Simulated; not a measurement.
# Monolayer T-PtSe2: surface electronic structure, part 3 of 4

Aim: the bands that angle-resolved photoemission would see on monolayer T-PtSe2, and the vacuum level. Spin–orbit coupling is left out of the bands unless a step names it.

What experiments report for this system:
- Work function, average local work function of 1T domains: 4.94 eV (STM I(z) spectroscopy; 1T domains in patterned 1H/1T monolayer on Pt(111); Local work function from STM I(z) spectra, averaged over 1T domains of a patterned 1H/1T film on Pt(111), not a free-standing monolayer.). “Intrinsically patterned two-dimensional materials for selective adsorption of molecules and nanoclusters”, 2020, arxiv:2004.02433.
- Band energy, valence band maximum of the first layer, energy below the Fermi level: 1.47 eV (scanning tunnelling spectroscopy; MBE-grown first layer on HOPG; 77 K; Relative to the Fermi level, which depends on substrate and doping; not an intrinsic band energy). “Precise Layer-Dependent Electronic Structure of MBE-Grown PtSe2”, 2021, arxiv:2105.03334.
- Band energy, conduction band minimum above the Fermi level, 1 ML: 0.24 eV (scanning tunnelling spectroscopy; MBE-grown monolayer islands on bilayer graphene; relative to Fermi level, set by substrate work function and charge transfer from graphene; average over islands). “Atomic-layer controlled THz Spintronic emission from Epitaxially grown Two dimensional PtSe2/ferromagnet heterostructures”, 2023, arxiv:2305.06895.

DFT, PBEsol, plane-wave PAW, default files, scalar-relativistic.

So far, gap on the k-mesh (eV): step 2 (relaxation) 1.68; step 3 (layer-resolved bands, DOS and potential) 1.40.

## (4) Field of 0.05 V/Å

A field of 0.05 V/Å is put across the sheet, as a gate would, with the atoms held; the dipole correction keeps the images out.

input.yaml reads:

```yaml
crystal:
  lattice:
    - [3.7240000002, 0.0, 0.0]
    - [-1.8620000001, 3.2250786038, 0.0]
    - [0.0, 0.0, 17.531]
  atoms:
    - { symbol: Se, position: [0.3333333333, 0.6666666667, 0.5728583411] }
    - { symbol: Pt, position: [0.0, 0.0, 0.5] }
    - { symbol: Se, position: [0.6666666667, 0.3333333333, 0.4271416589] }
kpoints:
  mp_grid: { grid: [12, 12, 1] }
  band_path:
    path:
      - [0.3333333333333, 0.3333333333333, 0.0]
      - [0.0, 0.0, 0.0]
      - [0.5, 0.0, 0.0]
      - [0.3333333333333, 0.3333333333333, 0.0]
    npoints: 16
scf:
  occupations: { method: fermi_dirac, width: 0.02 }
  n_extra_bands: 8
hamiltonian:
  xc: pbesol
  pseudopotentials: { kind: paw }
output:
  forces: true
  write_potential: true
  volumetric_format: []
  fatbands: true
efield:
  axis: 3
  dipole_correction: true
  amplitude: 0.05
```

Launch:

```
$ dft run input.yaml --threads 4 --pin off --max-ram 11264MiB --backend cpu --events-out ev --progress --plain --runs-dir out
```

Numbers of over 12 decimals in the logs are rounded to 6 here.

Log:

```text
[...]
Crystal: 3 atoms, lattice volume = 210.551 Å³
Basis set: ecut = 420 eV, 4127 PW (Γ), exchange–correlation on 50×50×240 points (8 copies of the dense FFT grid, shifted against one another)
Bands: 33, of which v1, the nominal top of the filled ones, is band 25 counted from 1 (24 counted from 0)
Symmetry: 6 space group operations
k-points: 19 of 144 (time reversal used)
[...]
SCF iter   1: F=—  HF=-23234.226868 eV  |F-HF|=—  |Δ(HF+E_count)|=         —  Δρ=4.60e-2  dr2=4.58e0  ethr=3.10e-3  p=0.016 e·Å  D=1.35e-2 V/Å  ΔV_dip=-0.24 eV  dr2_dipole=1.88e-7  V_vac-E_F(+/−)=5.15/4.63 eV  ⟨swp⟩=7.6  Hψ=2936  notcnv=0
efield: sawtooth ramp at fractional position 0.9500 (placed from the atoms, in the widest stretch of the axis that holds none; the zero of the levels goes with the place), width 0.1000; the density the first Hamiltonian is built on has a dipole p = 0.016 e·Å; the dipole correction subtracts the counter field D = 1.35e-2 V/Å, which shifts the + side's vacuum level by -0.24 eV against the − side's; the planar-averaged density in the ramp window peaks in size at 2.6e-6 e/Å³
[...]
SCF iter   2: F=—  HF=-23233.797545 eV  |F-HF|=—  |Δ(HF+E_count)|=   4.29e-1  Δρ=2.43e-2  dr2=2.35e0  ethr=3.10e-3  p=0.016 e·Å  D=1.36e-2 V/Å  ΔV_dip=-0.24 eV  dr2_dipole=1.51e-6  V_vac-E_F(+/−)=5.94/5.42 eV  ⟨swp⟩=3.2  Hψ=1510  notcnv=0  defer=46
[...]
SCF iter   9: F=-23233.338691 eV  HF=-23233.338691 eV  |F-HF|=1.78e-8  |Δ(HF+E_count)|=   1.66e-6  Δρ=5.21e-6  dr2=6.18e-8  ethr=2.00e-10  p=0.016 e·Å  D=1.37e-2 V/Å  ΔV_dip=-0.24 eV  dr2_dipole=2.79e-9  V_vac-E_F(+/−)=5.28/4.76 eV  ⟨swp⟩=17.4  Hψ=5341  notcnv=0
SCF 1 converged in 9 iterations: F = -23233.338691 eV  dr2 = 6.18e-8
[...]
efield: sawtooth ramp at fractional position 0.9500 (kept from the solve that this one continues, or follows in the run), width 0.1000; the density the first Hamiltonian is built on has a dipole p = 0.016 e·Å; the dipole correction subtracts the counter field D = 1.37e-2 V/Å, which shifts the + side's vacuum level by -0.24 eV against the − side's; the planar-averaged density in the ramp window peaks in size at 1.7e-6 e/Å³
SCF converged after 9 iterations
Free energy (F): -23233.338691 eV
[...]
Internal energy: -23233.338691 eV  (E = F + TS)
E sigma→0 (E₀):  -23233.338691 eV
Fermi energy:    0.112846 eV
Dipole field:    D = 0.013811 V/Å  (p = 0.016070 e·Å, saw-weighted, corrected)
Work function:   not extracted (applied field tilts the vacuum); planar V_es + V_field profile in the machine report
Levels:          The Fermi level and band energies are counted from a zero that moves with the ramp; work functions are not
[...]
--- Forces (eV/Å), atoms counted from 1 ---
  atom   1  Se     0.00000000     0.00000000     0.05533540
  atom   2  Pt    -0.00000000     0.00000000    -0.00152682
  atom   3  Se     0.00000000    -0.00000000    -0.05375102
  max |Σ_I F_I| component: 5.76e-5 eV/Å
--- Band table (eV; the first three rows and the last of 19) ---
  k-point 0: bands = [... 21 lower, -1.7760, -1.1742, -0.6438, -0.6438, 2.4721, 2.4721, 4.0156, 4.6397, ... 4 higher]
  k-point 1: bands = [... 21 lower, -2.0569, -1.0348, -0.6652, -0.6419, 1.9471, 2.3502, 4.2773, 4.8944, ... 4 higher]
  k-point 2: bands = [... 21 lower, -2.5550, -0.8052, -0.7238, -0.7222, 1.0832, 2.1349, 4.8140, 5.2463, ... 4 higher]
  k-point 18: bands = [... 21 lower, -3.2098, -2.8523, -1.5961, -1.5922, 1.2512, 1.2536, 5.6614, 7.6546, ... 4 higher]
```

Run time: 20 s. Hardware: 4 threads of Intel Xeon at 2.50GHz (Skylake/Cascade Lake), shared host; peak memory 0.58 GiB; 73 s of CPU time.

Numbers from this step:

| Item | Value |
| --- | --- |
| free energy | -23233.3387 eV |
| Fermi energy | 0.1128 eV |
| symmetry operations | 6 |
| gap on the path | 1.368 eV |
| least direct gap on the path | 1.478 eV |
| valence top on path | 0.0203 eV |
| dipole of the cell along the normal | 0.016 e*A |

The electronic bands at the labelled points (eV, zero at the valence-band maximum; v1 is the highest filled band, c1 the lowest empty one):

```csv
point,v4,v3,v2,v1,c1,c2
K,-2.62,-2.26,-1.00,-1.00,1.84,1.85
halfway,-2.31,-0.89,-0.73,0.00,1.81,1.86
Γ,-1.18,-0.58,-0.05,-0.05,3.07,3.07
halfway,-2.25,-0.61,-0.43,-0.16,1.40,2.64
M,-2.35,-2.00,-1.97,-1.39,2.46,2.82
halfway,-2.45,-2.34,-1.22,-1.00,2.01,2.29
K,-2.62,-2.26,-1.00,-1.00,1.84,1.85
```

The electronic bands as a text plot (rows in eV):

```
    2.9 |                  +++++++++++++       ++++++++
    2.6 |                ++  +      +   +++++++    ++++++
    2.2 |  ++++++++    ++  ++        +         ++++      +++++
    1.9 |++        ++++  ++           ++      +            ++++++
    1.5 |  +++++++++   ++               ++++++
    1.2 |
    0.8 |
    0.5 |
    0.2 |           *****
   -0.2 |       ****   **********************
   -0.5 |    ***      ***    ********    ******
   -0.9 |****      ***                      ******         ******
   -1.2 | ****  ****          ******         * ** ***************
   -1.6 |     *****        ***      **        *  **   **
   -1.9 |     **         **           ***      *** ***
   -2.2 |****************                ************************
   -2.6 |*****                                    ***  *  *******
   -2.9 |                  ***********        ****      *
   -3.3 |                **          *********           **
   -3.6 |****************               *      ****     *********
   -4.0 |       ******                   ******    ********
   -4.3 |                                        **        **
   -4.6 |  **************                ********            **
   -5.0 |**              ****************                      **
         K                      Γ                    M          K
```

Side by side:

```csv
quantity,this run,base run,difference
gap on the path (eV),1.368,1.363,0.00500
gap on the k-mesh (eV),1.4023,1.4024,-6.5e-5
```

The path shows an indirect gap of 1.37 eV (valence top between K and Γ, conduction bottom between Γ and M). The least direct gap is 1.48 eV.

## (5) Field of 0.1 V/Å

A field of 0.1 V/Å is put across the sheet, as a gate would, with the atoms held; the dipole correction keeps the images out.

Changes to input.yaml since step 4:

```diff
@@ -32,2 +32,2 @@
   dipole_correction: true
-  amplitude: 0.05
+  amplitude: 0.1
```

Log:

```text
[...]
Crystal: 3 atoms, lattice volume = 210.551 Å³
Basis set: ecut = 420 eV, 4127 PW (Γ), exchange–correlation on 50×50×240 points (8 copies of the dense FFT grid, shifted against one another)
Bands: 33, of which v1, the nominal top of the filled ones, is band 25 counted from 1 (24 counted from 0)
Symmetry: 6 space group operations
k-points: 19 of 144 (time reversal used)
[...]
SCF iter   1: F=—  HF=-23234.228062 eV  |F-HF|=—  |Δ(HF+E_count)|=         —  Δρ=4.60e-2  dr2=4.58e0  ethr=3.10e-3  p=0.032 e·Å  D=2.71e-2 V/Å  ΔV_dip=-0.47 eV  dr2_dipole=1.01e-6  V_vac-E_F(+/−)=5.40/4.36 eV  ⟨swp⟩=7.6  Hψ=2936  notcnv=0
[...]
SCF iter   9: F=-23233.339892 eV  HF=-23233.339892 eV  |F-HF|=7.30e-9  |Δ(HF+E_count)|=   1.15e-6  Δρ=4.60e-6  dr2=3.82e-8  ethr=2.00e-10  p=0.032 e·Å  D=2.75e-2 V/Å  ΔV_dip=-0.48 eV  dr2_dipole=1.50e-10  V_vac-E_F(+/−)=5.53/4.49 eV  ⟨swp⟩=18.8  Hψ=5102  notcnv=0
SCF 1 converged in 9 iterations: F = -23233.339892 eV  dr2 = 3.82e-8
  Residual-converged pass: ⟨swp⟩=1.0  Hψ=703  notcnv=0  max |occ|·‖R‖ = 7.0e-9 eV (tolerance 1.0e-8 eV)  dr2=3.82e-8  dr2_onsite=4.98e-9  max |Δocc| = 1.7e-25
[...]
SCF converged after 9 iterations
Free energy (F): -23233.339892 eV
[...]
Internal energy: -23233.339892 eV  (E = F + TS)
E sigma→0 (E₀):  -23233.339892 eV
Fermi energy:    0.112475 eV
Dipole field:    D = 0.027493 V/Å  (p = 0.031990 e·Å, saw-weighted, corrected)
Work function:   not extracted (applied field tilts the vacuum); planar V_es + V_field profile in the machine report
[...]
--- Forces (eV/Å), atoms counted from 1 ---
  atom   1  Se     0.00000000     0.00000000     0.05639569
  atom   2  Pt    -0.00000000     0.00000000    -0.00315626
  atom   3  Se     0.00000000    -0.00000000    -0.05322834
  max |Σ_I F_I| component: 1.11e-5 eV/Å
--- Band table (eV; the first three rows and the last of 19) ---
  k-point 0: bands = [... 21 lower, -1.7765, -1.1745, -0.6442, -0.6442, 2.4717, 2.4717, 3.9947, 4.6366, ... 4 higher]
  k-point 1: bands = [... 21 lower, -2.0573, -1.0354, -0.6655, -0.6423, 1.9467, 2.3499, 4.2463, 4.8913, ... 4 higher]
  k-point 2: bands = [... 21 lower, -2.5554, -0.8064, -0.7234, -0.7226, 1.0828, 2.1345, 4.7522, 5.2855, ... 4 higher]
  k-point 18: bands = [... 21 lower, -3.2102, -2.8526, -1.5985, -1.5906, 1.2497, 1.2543, 5.6607, 7.6370, ... 4 higher]
```

It took 20 s on 4 threads; peak memory 0.57 GiB.

This step gave:

```yaml
free_energy: -23233.3399 eV
fermi_energy: 0.1125 eV
least_direct_gap_on_the_path: 1.477 eV
dipole_of_the_cell_along_the_normal: 0.032 e*A
```

Electronic bands along the path, in eV, zero at the valence-band maximum; v1 is the highest filled band, c1 the lowest empty one:

(Unchanged from step 4.)

The electronic bands as a text plot (rows in eV):

```
    2.9 |                  +++++++++++++       ++++++++
    2.6 |                ++  +      +   +++++++    ++++++
    2.2 |  ++++++++    ++  ++        +         ++++      +++++
    1.9 |++        ++++  ++           ++      +            ++++++
    1.5 |  +++++++++   ++               ++++++
    1.2 |
    0.8 |
    0.5 |
    0.2 |           *****
   -0.2 |       ****   **********************
   -0.5 |    ***      ***    ********    ******
   -0.9 |****      ***                      ******         ******
   -1.2 | ****  ****          ******         * ** ***************
   -1.6 |     *****        ***      **        *  **   **
   -1.9 |     **         **           ***      *** ***
   -2.2 |****************                ************************
   -2.6 |*****                                    ***  *  *******
   -2.9 |                  ***********        ****      *
   -3.3 |                **          *********           **
   -3.6 |****************               *      ****     *********
   -4.0 |       ******                   ******    ********
   -4.3 |                                        **        **
   -4.6 |  **************                ********            **
   -5.0 |**              ****************                      **
         K                      Γ                    M          K
```

Side by side:

```csv
quantity,this run,base run,difference
gap on the path (eV),1.3679,1.363,0.00490
gap on the k-mesh (eV),1.4023,1.4024,-1.4e-4
```

The value for the gap on the k-mesh stays at 1.40 eV, as in step 4 (changed since: field along the normal (V/Å) 0.1).

## (6) Field of 0.2 V/Å

A field of 0.2 V/Å is put across the sheet, as a gate would, with the atoms held; the dipole correction keeps the images out.

Changes to input.yaml since step 5:

```diff
@@ -32,2 +32,2 @@
   dipole_correction: true
-  amplitude: 0.1
+  amplitude: 0.2
```

Log:

```text
[...]
Crystal: 3 atoms, lattice volume = 210.551 Å³
Basis set: ecut = 420 eV, 4127 PW (Γ), exchange–correlation on 50×50×240 points (8 copies of the dense FFT grid, shifted against one another)
Bands: 33, of which v1, the nominal top of the filled ones, is band 25 counted from 1 (24 counted from 0)
Symmetry: 6 space group operations
k-points: 19 of 144 (time reversal used)
[...]
SCF iter   1: F=—  HF=-23234.232848 eV  |F-HF|=—  |Δ(HF+E_count)|=         —  Δρ=4.60e-2  dr2=4.58e0  ethr=3.10e-3  p=0.063 e·Å  D=5.42e-2 V/Å  ΔV_dip=-0.95 eV  dr2_dipole=4.19e-6  V_vac-E_F(+/−)=5.89/3.80 eV  ⟨swp⟩=7.6  Hψ=2945  notcnv=0
[...]
SCF iter   9: F=-23233.344694 eV  HF=-23233.344694 eV  |F-HF|=2.85e-8  |Δ(HF+E_count)|=   1.47e-6  Δρ=5.64e-6  dr2=6.07e-8  ethr=2.00e-10  p=0.064 e·Å  D=5.50e-2 V/Å  ΔV_dip=-0.96 eV  dr2_dipole=4.96e-10  V_vac-E_F(+/−)=6.02/3.95 eV  ⟨swp⟩=17.4  Hψ=5219  notcnv=0
SCF 1 converged in 9 iterations: F = -23233.344694 eV  dr2 = 6.07e-8
[...]
SCF converged after 9 iterations
Free energy (F): -23233.344694 eV
[...]
Internal energy: -23233.344694 eV  (E = F + TS)
E sigma→0 (E₀):  -23233.344694 eV
Fermi energy:    0.110745 eV
Dipole field:    D = 0.055003 V/Å  (p = 0.064001 e·Å, saw-weighted, corrected)
Work function:   not extracted (applied field tilts the vacuum); planar V_es + V_field profile in the machine report
[...]
--- Forces (eV/Å), atoms counted from 1 ---
  atom   1  Se     0.00000000     0.00000000     0.05899839
  atom   2  Pt    -0.00000000     0.00000000    -0.00636612
  atom   3  Se    -0.00000000    -0.00000000    -0.05267488
  max |Σ_I F_I| component: 4.26e-5 eV/Å
--- Band table (eV; the first three rows and the last of 19) ---
  k-point 0: bands = [... 21 lower, -1.7788, -1.1759, -0.6459, -0.6459, 2.4700, 2.4700, 3.9093, 4.6184, ... 4 higher]
  k-point 1: bands = [... 21 lower, -2.0592, -1.0377, -0.6668, -0.6440, 1.9450, 2.3482, 4.1276, 4.8714, ... 4 higher]
  k-point 2: bands = [... 21 lower, -2.5571, -0.8116, -0.7244, -0.7220, 1.0810, 2.1328, 4.5649, 5.3763, ... 4 higher]
  k-point 18: bands = [... 21 lower, -3.2119, -2.8543, -1.6041, -1.5884, 1.2456, 1.2549, 5.6574, 7.5931, ... 4 higher]
```

Elapsed: 19 s, on 4 threads; peak memory 0.58 GiB; 69 s of CPU time.

This step gave:

* free energy: -23233.3447 eV
* Fermi energy: 0.1107 eV
* gap on the path: 1.367 eV
* valence top on path: 0.0204 eV
* dipole of the cell along the normal: 0.064 e*A

The electronic bands at the labelled points (eV, zero at the valence-band maximum; v1 is the highest filled band, c1 the lowest empty one):

```csv
point,v4,v3,v2,v1,c1,c2
K,-2.62,-2.26,-1.01,-0.99,1.84,1.85
halfway,-2.31,-0.89,-0.73,0.00,1.81,1.86
Γ,-1.18,-0.58,-0.05,-0.05,3.07,3.07
halfway,-2.25,-0.61,-0.43,-0.16,1.40,2.64
M,-2.35,-2.00,-1.97,-1.39,2.46,2.82
halfway,-2.45,-2.34,-1.22,-1.00,2.01,2.29
K,-2.62,-2.26,-1.01,-0.99,1.84,1.85
```

The electronic bands as a text plot (rows in eV):

```
    2.9 |                  +++++++++++           +++++
    2.6 |                 +  +     +  +++++++++++     ++
    2.3 |    ++++      +++ ++       +            ++++++++++++
    2.0 | +++    +++  +   +          +        +++         ++ ++++
    1.7 |+++++   +++++++++            ++     +              +++++
    1.4 |     +++                       +++++
    1.1 |
    0.8 |
    0.6 |
    0.3 |
    0.0 |        ***************************
   -0.3 |     ***      *******      **********
   -0.6 |  ***      ***       ******      *** ***
   -0.9 |**        ***                      ***  *        *******
   -1.2 | ***    ***          ******         * ** *** **********
   -1.5 |    ******        ***      *         *  *   ***
   -1.8 |     ***         *          ***       ** ***
   -2.1 | ****         ***              ****     *****
   -2.4 |* ************                     *****  **************
   -2.7 |**                                      **    *      ***
   -3.0 |                  **************    ****       **
   -3.3 |                **          *** ****             *
   -3.6 |********   *****               *        **      ********
   -3.9 |     ********                   ********  ******
         K                      Γ                    M          K
```

The two runs compared:

```csv
quantity,this run,base run,difference
gap on the path (eV),1.3675,1.363,0.00450
gap on the k-mesh (eV),1.4019,1.4024,-4.6e-4
```

On this path the gap is indirect, 1.37 eV, with the valence top between K and Γ and the conduction bottom between Γ and M. The least direct gap is 1.48 eV.

[end of part 3 of 4]

[Logs are printed without paths, hosts, clocks, repeated set-up lines and the standing remarks that a program may print on its own settings, such as how far it seeks lower states.]

[Hosts, paths, dates, database ids (printed as entryN), source tags and the programs' standing remarks are cut or masked in the printed files.]

[Maps of the electrostatic potential energy from the program leave out the sawtooth potential of an applied field or a dipole correction, so their vacuum need not be flat; work functions include it.]
